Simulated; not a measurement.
# Al_i (6-fold void) (0) in a 72-atom cell of AlGaN2 (P3m1)

How does the lattice of AlGaN2 (P3m1) respond to Al_i (6-fold void) at charge 0, and which states lie at the filling edge? The model is a cell of 72 host atoms with 1 Al put in.

Method: plane-wave PAW DFT, PBEsol; relaxation and single points of a defect supercell.

**1. The starting structure**

The cell holds 73 atoms: 19 Al, 18 Ga and 36 N. Its edges and angles: a = 9.440 Å, b = 9.440 Å, c = 10.193 Å, α = 90.0°, β = 90.0°, γ = 120.0°. It derives from AlGaN2 (space group P3m1). Nearest the centre at fractional (0.111, 0.222, 0.152): Al73 at 0.00 Å, N51 at 2.06 Å, N3 at 2.06 Å, N11 at 2.06 Å, Ga50 at 2.07 Å, Ga2 at 2.07 Å, Ga10 at 2.07 Å, Al5 at 2.39 Å.

Structure file:

```xyz
73
Lattice="9.4401 0.0000 0.0000 -4.7200 8.1753 0.0000 0.0000 0.0000 10.1926" Properties=species:S:1:pos:R:3 pbc="T T T"
Al    0.0000    0.0000    5.0939
Ga    1.5733    0.9084    2.5339
N     1.5733    0.9084    0.5736
N     0.0000    0.0000    3.1959
Al    0.0000    0.0000   10.1902
Ga    1.5733    0.9084    7.6302
N     1.5733    0.9084    5.6700
N     0.0000    0.0000    8.2923
Al   -1.5733    2.7251    5.0939
Ga    0.0000    3.6335    2.5339
N     0.0000    3.6335    0.5736
N    -1.5733    2.7251    3.1959
Al   -1.5733    2.7251   10.1902
Ga    0.0000    3.6335    7.6302
N     0.0000    3.6335    5.6700
N    -1.5733    2.7251    8.2923
Al   -3.1467    5.4502    5.0939
Ga   -1.5733    6.3586    2.5339
N    -1.5733    6.3586    0.5736
N    -3.1467    5.4502    3.1959
Al   -3.1467    5.4502   10.1902
Ga   -1.5733    6.3586    7.6302
N    -1.5733    6.3586    5.6700
N    -3.1467    5.4502    8.2923
Al    3.1467    0.0000    5.0939
Ga    4.7200    0.9084    2.5339
N     4.7200    0.9084    0.5736
N     3.1467    0.0000    3.1959
Al    3.1467    0.0000   10.1902
Ga    4.7200    0.9084    7.6302
N     4.7200    0.9084    5.6700
N     3.1467    0.0000    8.2923
Al    1.5733    2.7251    5.0939
Ga    3.1467    3.6335    2.5339
N     3.1467    3.6335    0.5736
N     1.5733    2.7251    3.1959
Al    1.5733    2.7251   10.1902
Ga    3.1467    3.6335    7.6302
N     3.1467    3.6335    5.6700
N     1.5733    2.7251    8.2923
Al    0.0000    5.4502    5.0939
Ga    1.5733    6.3586    2.5339
N     1.5733    6.3586    0.5736
N     0.0000    5.4502    3.1959
Al    0.0000    5.4502   10.1902
Ga    1.5733    6.3586    7.6302
N     1.5733    6.3586    5.6700
N     0.0000    5.4502    8.2923
Al    6.2934    0.0000    5.0939
Ga    7.8667    0.9084    2.5339
N     7.8667    0.9084    0.5736
N     6.2934    0.0000    3.1959
Al    6.2934    0.0000   10.1902
Ga    7.8667    0.9084    7.6302
N     7.8667    0.9084    5.6700
N     6.2934    0.0000    8.2923
Al    4.7200    2.7251    5.0939
Ga    6.2934    3.6335    2.5339
N     6.2934    3.6335    0.5736
N     4.7200    2.7251    3.1959
Al    4.7200    2.7251   10.1902
Ga    6.2934    3.6335    7.6302
N     6.2934    3.6335    5.6700
N     4.7200    2.7251    8.2923
Al    3.1467    5.4502    5.0939
Ga    4.7200    6.3586    2.5339
N     4.7200    6.3586    0.5736
N     3.1467    5.4502    3.1959
Al    3.1467    5.4502   10.1902
Ga    4.7200    6.3586    7.6302
N     4.7200    6.3586    5.6700
N     3.1467    5.4502    8.2923
Al    0.0000    1.8167    1.5518
```

Screening for the image-charge correction: ε∞ = (5.11, 5.11, 5.28), ε0 = (9.11, 9.11, 10.27), from a response run on this crystal (DFPT, PBEsol) at that run's own cell.

The cell's shortest repeat is 9.4 Å.

The total moment is held at 1 μB.

**2. Relaxing the atoms, PBEsol**

Random displacements of about 0.05 Å break the site symmetry at the start, so that the relaxation can reach a distorted minimum if there is one. Forces are taken at one point at (¼, ¼, ¼). The electron count is odd, so at least one spin is unpaired; this run locks the moment at 1 μB.

Input file q0_M1.relax/input.yaml:

```yaml
crystal:
  lattice:
    - [3.14668549, 0.0, 0.0]
    - [-1.57334275, 2.72510957, 0.0]
    - [0.0, 0.0, 5.09631801]
  atoms:
    - { symbol: Al, position: [0.0, 0.0, 0.99952902] }
    - { symbol: Ga, position: [0.66666667, 0.33333333, 0.4972043] }
    - { symbol: "N", position: [0.66666667, 0.33333333, 0.11255905] }
    - { symbol: "N", position: [0.0, 0.0, 0.62710764] }
  supercell: [3, 3, 2]
  defects:
    - { interstitial: { symbol: Al, position: [0.111111, 0.222222, 0.152244] } }
basis:
  ecutwfc: 420
  xc_grid: 2
hamiltonian:
  xc: pbesol
kpoints:
  mp_grid: { grid: [1, 1, 1], shift: [0.25, 0.25, 0.25] }
magnetization:
  spin_polarized: true
  initial_magnetization: 1
  spin_locking: { lock_magnetization: hard }
scf:
  occupations: { method: fixed }
  max_iter: 60
output:
  forces: true
  charged_corrections: { epsilon: [5.11, 5.11, 5.28], static_epsilon: [9.11, 9.11, 10.27] }
relax:
  f_tol: 0.02
  max_steps: 80
  random_displacement: { amplitude: 0.05, seed: 87 }
checkpoint:
  write: "../q0_M1.relax.run"
  compress: false
  write_wavefunctions: true
  write_every: 100000
```

Run with:

```console
$ dft run input.yaml --threads 4 --pin off --max-ram 7536MiB --backend cpu --events-out ev --progress --plain --runs-dir out
```

Numbers of over 12 decimals in the logs are rounded to 6 here.

Log:

```text
[... repeated set-up lines and file paths are left out, and long positions are rounded to six places ...]
Engine: dft, aarch64-unknown-linux-gnu
Pseudopotentials: kind: paw
Pseudopotential: Al, paw, valence charge 3, recommended cutoff 420 eV (normal), Al.paw
Pseudopotential: Ga, paw, valence charge 13, recommended cutoff 420 eV (normal), Ga.paw
Pseudopotential: N, paw, valence charge 5, recommended cutoff 420 eV (normal), N.paw
Functional definition: PBEsol
  exchange = pbesol_x
  correlation = pbesol_c
Crystal: 73 atoms, lattice volume = 786.622 Å³
Basis set: ecut = 420 eV, 15335 PW (Γ), exchange–correlation on 128×128×144 points (8 copies of the dense FFT grid, shifted against one another)
Bands: 309, of which v1, the nominal top of the filled ones, is band 236 counted from 1 (235 counted from 0)
Symmetry: 1 space group operations
k-points: 1
Non-local potential: Al, projectors of the file, l = 0: 2, l = 1: 2, l = 2: 1
Non-local potential: Ga, projectors of the file, l = 0: 2, l = 1: 2, l = 2: 3, l = 3: 1
Non-local potential: N, projectors of the file, l = 0: 2, l = 1: 2, l = 2: 1
PAW form: soft (Blöchl's): semilocal exchange-correlation on the pseudo side does not see the compensation charge
PAW frozen core: Al, regenerated for the run's functional, and the local potential with it (the file was generated under x = pbe(κ = 0.804, μ = 0.219515), c = pbe(β = 0.066725))
PAW frozen core: Ga, regenerated for the run's functional, and the local potential with it (the file was generated under x = pbe(κ = 0.804, μ = 0.219515), c = pbe(β = 0.066725))
PAW frozen core: N, regenerated for the run's functional, and the local potential with it (the file was generated under x = pbe(κ = 0.804, μ = 0.219515), c = pbe(β = 0.066725))
PAW one-centre angular grid: Al, 110 points (default); XC on 64 Gauss nodes
PAW one-centre angular grid: Ga, 590 points (default); XC on 64 Gauss nodes
PAW one-centre angular grid: N, 110 points (default); XC on 64 Gauss nodes
Initial density: superposition of atomic densities (chi_scale 0.1, normalization cell, long waves kept (reshape's long-wave potential 0.20 eV rms))
Starting moments: Σ|m| = 1 μB on 73 of 73 sites
Initial wavefunctions: pseudopotential atomic-orbital guess
Functional: x = pbesol(κ = 0.804, μ = 0.123457), c = pbesol(β = 0.046)
SCF iter   1: F=—  HF=-91061.525425 eV  |F-HF|=—  |Δ(HF+E_count)|=         —  Δρ=5.64e-2 (↑5.59e-2 ↓5.64e-2)  dr2=1.09e2  dr2_m=6.47e-2  M=1.000 μB ∫|m|=1.016 μB  β_m=0.30  ethr=3.10e-3  ⟨swp⟩=4.0  Hψ=1796  notcnv=0  defer=134
preconditioner: auto → Resta (q_TF=auto, 2.505 Å⁻¹)  ε∞=4.1  [insulator: Δε(μ)=0.181 eV  Ē_g=16.386 eV  n_scr=212 (ndim 8)  ℏωp=28.7 eV  f_vac=0.000  ε∞_Penn≈4.1]
spin=Collinear: Resta preconditioning applied to the charge; magnetization (m = ρ↑ − ρ↓) channel mixes plain (no charge-response kernel on spin).
SCF iter   2: F=—  HF=-91038.177752 eV  |F-HF|=—  |Δ(HF+E_count)|=    2.33e1  Δρ=3.14e-2 (↑3.06e-2 ↓3.14e-2)  dr2=3.16e1  dr2_m=1.92e-2  M=1.000 μB ∫|m|=1.015 μB  β_m=0.46  ethr=3.10e-3  ⟨swp⟩=3.0  Hψ=1116  notcnv=0  defer=142
SCF iter   3: F=—  HF=-91029.168068 eV  |F-HF|=—  |Δ(HF+E_count)|=    9.01e0  Δρ=1.14e-2 (↑1.14e-2 ↓1.13e-2)  dr2=2.65e0  dr2_m=1.45e-2  M=1.000 μB ∫|m|=1.030 μB  β_m=0.67  ethr=3.10e-3  ⟨swp⟩=3.0  Hψ=967  notcnv=0  defer=140
SCF iter   4: F=—  HF=-91028.544121 eV  |F-HF|=—  |Δ(HF+E_count)|=   6.24e-1  Δρ=2.41e-3 (↑2.41e-3 ↓2.29e-3)  dr2=1.84e-1  dr2_m=9.25e-4  M=1.000 μB ∫|m|=1.073 μB  β_m=0.67  ethr=5.63e-4  ⟨swp⟩=3.0  Hψ=1111  notcnv=0  defer=143
SCF iter   5: F=—  HF=-91028.539776 eV  |F-HF|=—  |Δ(HF+E_count)|=   4.34e-3  Δρ=1.16e-3 (↑1.16e-3 ↓1.15e-3)  dr2=3.64e-2  dr2_m=1.72e-4  M=1.000 μB ∫|m|=1.084 μB  β_m=0.69  ethr=3.90e-5  ⟨swp⟩=3.0  Hψ=955  notcnv=0  defer=143
SCF iter   6: F=—  HF=-91028.541588 eV  |F-HF|=—  |Δ(HF+E_count)|=   1.81e-3  Δρ=5.19e-4 (↑5.19e-4 ↓5.13e-4)  dr2=8.81e-3  dr2_m=3.95e-5  M=1.000 μB ∫|m|=1.091 μB  β_m=0.71  ethr=7.73e-6  ⟨swp⟩=3.0  Hψ=953  notcnv=0  defer=143
SCF iter   7: F=—  HF=-91028.542658 eV  |F-HF|=—  |Δ(HF+E_count)|=   1.07e-3  Δρ=1.94e-4 (↑1.94e-4 ↓1.90e-4)  dr2=1.19e-3  dr2_m=6.42e-6  M=1.000 μB ∫|m|=1.095 μB  β_m=0.64  ethr=1.87e-6  ⟨swp⟩=2.0  Hψ=841  notcnv=0  defer=143
SCF iter   8: F=—  HF=-91028.542588 eV  |F-HF|=—  |Δ(HF+E_count)|=   7.03e-5  Δρ=5.80e-5 (↑5.80e-5 ↓5.29e-5)  dr2=9.23e-5  dr2_m=1.73e-6  M=1.000 μB ∫|m|=1.096 μB  β_m=0.71  ethr=2.52e-7  ⟨swp⟩=2.0  Hψ=951  notcnv=0  defer=143
SCF iter   9: F=—  HF=-91028.542631 eV  |F-HF|=—  |Δ(HF+E_count)|=   4.33e-5  Δρ=2.76e-5 (↑2.57e-5 ↓2.76e-5)  dr2=2.30e-5  dr2_m=3.20e-7  M=1.000 μB ∫|m|=1.097 μB  β_m=0.77  ethr=1.96e-8  ⟨swp⟩=2.0  Hψ=948  notcnv=0  defer=143
SCF iter  10: F=—  HF=-91028.542638 eV  |F-HF|=—  |Δ(HF+E_count)|=   6.30e-6  Δρ=1.72e-5 (↑1.72e-5 ↓1.49e-5)  dr2=9.85e-6  dr2_m=6.63e-8  M=1.000 μB ∫|m|=1.097 μB  β_m=0.69  ethr=2.12e-9  ⟨swp⟩=4.0  Hψ=1571  notcnv=0
SCF iter  11: F=-91028.542637 eV  HF=-91028.542637 eV  |F-HF|=1.19e-7  |Δ(HF+E_count)|=   1.09e-6  Δρ=3.34e-6 (↑2.82e-6 ↓3.34e-6)  dr2=2.78e-7  dr2_m=1.29e-8  M=1.000 μB ∫|m|=1.097 μB  ethr=2.09e-9  ⟨swp⟩=3.0  Hψ=1568  notcnv=0
SCF 1 converged in 11 iterations: F = -91028.542637 eV  dr2 = 2.78e-7
  greatest PAW one-centre occupation: 0.996 electrons in one spin orbital (limit 2), on the Ga atom at site 49 (counted from 0), in its partial waves of l = 2
relax step   1: F+E_penalty+E_count = -91028.54263659 eV  Δ(F+E_penalty+E_count) = +0.000e0 eV  max|allowed force component| = 5.601e0 eV/Å  Δτ_max = 0.0000 Å  (11 SCF iters, dr2 threshold 1.00e-5 eV, accepted)
[... the SCF cycles and remarks between the steps are left out from here to the last step ...]
relax step   2: F+E_penalty+E_count = -91032.34414080 eV  Δ(F+E_penalty+E_count) = -3.802e0 eV  max|allowed force component| = 2.974e0 eV/Å  Δτ_max = 0.1223 Å  (8 SCF iters, dr2 threshold 1.00e-4 eV, accepted)
relax step   3: F+E_penalty+E_count = -91034.33920681 eV  Δ(F+E_penalty+E_count) = -1.995e0 eV  max|allowed force component| = 1.019e0 eV/Å  Δτ_max = 0.2000 Å  (7 SCF iters, dr2 threshold 1.00e-4 eV, accepted)
relax step   4: F+E_penalty+E_count = -91034.88642192 eV  Δ(F+E_penalty+E_count) = -5.472e-1 eV  max|allowed force component| = 1.583e0 eV/Å  Δτ_max = 0.1562 Å  (7 SCF iters, dr2 threshold 1.00e-4 eV, accepted)
relax step   5: F+E_penalty+E_count = -91035.34960299 eV  Δ(F+E_penalty+E_count) = -4.632e-1 eV  max|allowed force component| = 7.642e-1 eV/Å  Δτ_max = 0.2000 Å  (7 SCF iters, dr2 threshold 1.00e-4 eV, accepted)
relax step   6: F+E_penalty+E_count = -91035.54401384 eV  Δ(F+E_penalty+E_count) = -1.944e-1 eV  max|allowed force component| = 5.846e-1 eV/Å  Δτ_max = 0.2000 Å  (6 SCF iters, dr2 threshold 1.00e-4 eV, accepted)
relax step   7: F+E_penalty+E_count = -91035.62340843 eV  Δ(F+E_penalty+E_count) = -7.939e-2 eV  max|allowed force component| = 2.516e-1 eV/Å  Δτ_max = 0.0714 Å  (5 SCF iters, dr2 threshold 7.96e-5 eV, accepted)
relax step   8: F+E_penalty+E_count = -91035.66434006 eV  Δ(F+E_penalty+E_count) = -4.093e-2 eV  max|allowed force component| = 1.528e-1 eV/Å  Δτ_max = 0.0502 Å  (6 SCF iters, dr2 threshold 1.17e-5 eV, accepted)
relax step   9: F+E_penalty+E_count = -91035.68355197 eV  Δ(F+E_penalty+E_count) = -1.921e-2 eV  max|allowed force component| = 1.083e-1 eV/Å  Δτ_max = 0.0408 Å  (6 SCF iters, dr2 threshold 4.32e-6 eV, accepted)
relax step  10: F+E_penalty+E_count = -91035.69081175 eV  Δ(F+E_penalty+E_count) = -7.260e-3 eV  max|allowed force component| = 1.467e-1 eV/Å  Δτ_max = 0.0494 Å  (7 SCF iters, dr2 threshold 4.33e-6 eV, accepted)
relax step  11: F+E_penalty+E_count = -91035.69380650 eV  Δ(F+E_penalty+E_count) = -2.995e-3 eV  max|allowed force component| = 3.928e-2 eV/Å  Δτ_max = 0.0239 Å  (5 SCF iters, dr2 threshold 1.08e-5 eV, accepted)
relax step  12: F+E_penalty+E_count = -91035.69520623 eV  Δ(F+E_penalty+E_count) = -1.400e-3 eV  max|allowed force component| = 2.365e-2 eV/Å  Δτ_max = 0.0110 Å  (6 SCF iters, accepted)
SCF iter   1: F=—  HF=-91035.694684 eV  |F-HF|=—  |Δ(HF+E_count)|=         —  Δρ=1.11e-4 (↑1.01e-4 ↓1.11e-4)  dr2=2.52e-4  dr2_m=4.32e-6  M=1.000 μB ∫|m|=1.117 μB  β_m=0.30  ethr=2.92e-7  ⟨swp⟩=4.5  Hψ=1238  notcnv=0  defer=143
SCF iter   2: F=—  HF=-91035.694654 eV  |F-HF|=—  |Δ(HF+E_count)|=   3.06e-5  Δρ=7.30e-5 (↑6.71e-5 ↓7.30e-5)  dr2=9.13e-5  dr2_m=1.90e-6  M=1.000 μB ∫|m|=1.117 μB  β_m=0.52  ethr=5.36e-8  ⟨swp⟩=2.0  Hψ=637  notcnv=0  defer=138
SCF iter   3: F=—  HF=-91035.695338 eV  |F-HF|=—  |Δ(HF+E_count)|=   6.84e-4  Δρ=1.98e-5 (↑1.81e-5 ↓1.98e-5)  dr2=8.15e-6  dr2_m=1.87e-7  M=1.000 μB ∫|m|=1.117 μB  β_m=0.57  ethr=1.94e-8  ⟨swp⟩=2.0  Hψ=877  notcnv=0  defer=138
SCF iter   4: F=—  HF=-91035.695337 eV  |F-HF|=—  |Δ(HF+E_count)|=   1.01e-6  Δρ=4.47e-6 (↑4.47e-6 ↓4.35e-6)  dr2=5.62e-7  dr2_m=5.48e-9  M=1.000 μB ∫|m|=1.117 μB  β_m=0.73  ethr=1.73e-9  ⟨swp⟩=2.0  Hψ=883  notcnv=0  defer=138
SCF iter   5: F=—  HF=-91035.695337 eV  |F-HF|=—  |Δ(HF+E_count)|=   1.91e-8  Δρ=2.10e-6 (↑1.90e-6 ↓2.10e-6)  dr2=1.33e-7  dr2_m=1.09e-9  M=1.000 μB ∫|m|=1.117 μB  β_m=0.65  ethr=2.12e-11  ⟨swp⟩=4.0  Hψ=1571  notcnv=0
SCF iter   6: F=-91035.695337 eV  HF=-91035.695337 eV  |F-HF|=1.16e-10  |Δ(HF+E_count)|=   3.52e-8  Δρ=4.90e-7 (↑4.90e-7 ↓4.65e-7)  dr2=6.04e-9  dr2_m=1.15e-10  M=1.000 μB ∫|m|=1.117 μB  ethr=2.12e-11  ⟨swp⟩=3.0  Hψ=1562  notcnv=0
SCF 13 converged in 6 iterations: F = -91035.695337 eV  dr2 = 6.04e-9
relax step  13: F+E_penalty+E_count = -91035.69533685 eV  Δ(F+E_penalty+E_count) = -1.306e-4 eV  max|allowed force component| = 6.154e-3 eV/Å  Δτ_max = 0.0028 Å  (6 SCF iters, accepted)
NSCF: frozen V_eff on 1 k-points
the band table was solved once a step of the walk had ended and its energy, with any forces and stress, was formed, with the checks that follow a solve (2688 applications of the Hamiltonian). They found nothing against the state; [...]
SCF converged after 6 iterations
Stability checked in part: among states of this total moment the steps that led to this state did not find it unstable. No probe was made; neither looks for a lower state of another moment (fixed_total_moment; see scf.lower_state_search)
Magnetization: 1.0000 μB (236.0000 up, 235.0000 down)
Absolute magnetization: 1.1045 μB (∫|ρ↑−ρ↓|, with the PAW one-centre terms)
Spin contamination: 0.0024 ħ² per cell (⟨S²⟩ above its minimum at these occupations)
Per-site moments (μB) at R_I (Å): [(0.00149573, 0.761640), (-0.000395839, 0.788506), (-0.000943443, 0.819587), [... 70 left out ...]
Free energy (F): -91035.695337 eV
Harris-Foulkes:  -91035.695337 eV  (|F-HF|=1.16e-10)
Internal energy: -91035.695337 eV  (E = F + TS)
E sigma→0 (E₀):  -91035.695337 eV
Fermi energy:    11.756769 (↑ 11.756769, ↓ 10.886065) eV
--- Per-component energies (eV) ---
  E_band       = 89.689437
  E_kinetic    = 7351.326515
  E_local      = -46019.300603  (includes V_loc(G=0)·N_el)
  E_nonlocal   = 9574.405139
  E_hartree    = 20926.574077
  E_xc         = -4163.939080
  E_vxc        = -4390.480573  (∫ρ·V_xc dr)
  E_paw        = -48215.959969  (= ΣΔE_a)
  E_vpaw       = -8279.412278  (= ΣTr[D̂ρ^β])
  E_aug_tail   = 0.001991  (compensation charges beyond the density's cutoff)
  E_ewald      = -30505.712207
  E_core_change = 16.908800  (= ΣΔE_core)
  E_smearing   = -0.000000  (= −TS)
  E_closure    = 0.000000  (closes the sum)
  Σ components = -91035.695337   (vs F -91035.695337, Δ=0.00e0)
--- Forces (eV/Å), atoms counted from 1 ---
  atom   1  Al    -0.00045063    -0.00029823    -0.00085763
  atom   2  Ga     0.00193682    -0.00111093     0.00449490
  atom   3  N     -0.00522851     0.00296614     0.00123570
  [... 1 atom left out ...]
  atom   5  Al    -0.00353711     0.00033809    -0.00046258
  [... 4 atoms left out ...]
  atom  10  Ga     0.00298474    -0.00288084     0.00262498
  atom  11  N      0.00441002    -0.00019173    -0.00052126
  [... 1 atom left out ...]
  atom  13  Al    -0.00205686     0.00087402    -0.00347750
  [... 23 atoms left out ...]
  atom  37  Al    -0.00072771     0.00330640    -0.00027690
  [... 12 atoms left out ...]
  atom  50  Ga     0.00344793    -0.00195222     0.00185546
  atom  51  N      0.00099531    -0.00429343    -0.00123730
  [... 21 atoms left out ...]
  atom  73  Al     0.00058670     0.00045300     0.00108185
  max |Σ_I F_I| component: 8.40e-5 eV/Å
--- Band table (eV) ---
  k-point 0 ↑: bands = ["-6.9764", "-6.7318", "-6.6702", "-6.5536", [... 301 left out ...] "17.8838", "17.9451", "17.9692", "18.0059"]
  k-point 0 ↓: bands = ["-6.9633", "-6.7233", "-6.6619", "-6.5403", [... 301 left out ...] "17.8978", "17.9668", "17.9878", "18.0313"]
--- Relaxed structure (13 steps of the walk, 13 accepted, 0 SCFs on fresh bases) ---
  F+E_penalty+E_count = -91035.69533685 eV   max|allowed force component| = 6.154e-3 eV/Å
  atoms:
    - { symbol: Al, position: [0.001116, -0.005621, 0.512213] }
    - { symbol: Ga, position: [0.223354, 0.109441, 0.264688] }
    - { symbol: N, position: [0.213615, 0.118944, 0.056042] }
    [... 1 atom left out ...]
    - { symbol: Al, position: [-0.009707, -0.015125, 0.981726] }
    [... 4 atoms left out ...]
    - { symbol: Ga, position: [0.215077, 0.433126, 0.284702] }
    - { symbol: N, position: [0.208262, 0.432017, 0.009304] }
    [... 1 atom left out ...]
    - { symbol: Al, position: [-0.014479, 0.346856, 0.958695] }
    [... 23 atoms left out ...]
    - { symbol: Al, position: [0.347530, 0.342200, 0.981834] }
    [... 12 atoms left out ...]
    - { symbol: Ga, position: [0.899489, 0.117582, 0.284788] }
    - { symbol: N, position: [0.900380, 0.123887, 0.009039] }
    [... 21 atoms left out ...]
    - { symbol: Al, position: [0.093917, 0.238230, 0.114915] }
```

It took 5 min on 4 threads of Arm Neoverse V1, shared host; peak memory 2.8 GiB.

Relaxation path:

```csv
step,energy less that of the first step (eV),largest force component (eV/Å)
1,0.0000,5.6011
2,-3.8015,2.9737
3,-5.7966,1.0186
4,-6.3438,1.5833
5,-6.8070,0.7642
6,-7.0014,0.5846
7,-7.0808,0.2516
8,-7.1217,0.1528
9,-7.1409,0.1083
10,-7.1482,0.1467
11,-7.1512,0.0393
12,-7.1526,0.0237
13,-7.1527,0.0062
```

The atoms that moved most (Å, from the sites as typed, ahead of the random displacement, the mean shift of all atoms taken out):

```csv
atom,dx,dy,dz,length
N51,0.050,0.108,-0.477,0.492
N11,-0.071,-0.098,-0.475,0.490
Al13,-0.198,0.114,-0.415,0.474
Al73,-0.236,0.134,-0.376,0.464
N12,-0.135,0.077,0.367,0.399
Ga50,0.072,0.056,0.373,0.384
Ga10,-0.012,-0.089,0.372,0.383
N16,-0.073,0.042,-0.340,0.350
```

The largest force component ends at 0.0062 eV/Å, within the tolerance of 0.02 eV/Å. The energy fell by 7.15 eV, counted from the randomly displaced start.

Neighbours of Al73 at the end:

```csv
atom,distance (Å)
N51,1.922
N11,1.922
N3,2.044
Ga50,2.361
Ga10,2.363
Al13,2.384
Al5,2.486
Al37,2.487
```

(Part 1 of 2 ends here.)

[Logs are printed without paths, hosts, clocks, repeated set-up lines and the standing remarks that a program may print on its own settings, such as how far it seeks lower states.]

[Hosts, paths, dates, database ids (printed as entryN), source tags and the programs' standing remarks are cut or masked in the printed files.]

[A defect's name tells the site on which it was built; relaxed atoms can leave that site.]

[For some hosts the program warned that the k-mesh of the response run may be too coarse for force constants and the static dielectric constant; such warnings are not shown here.]
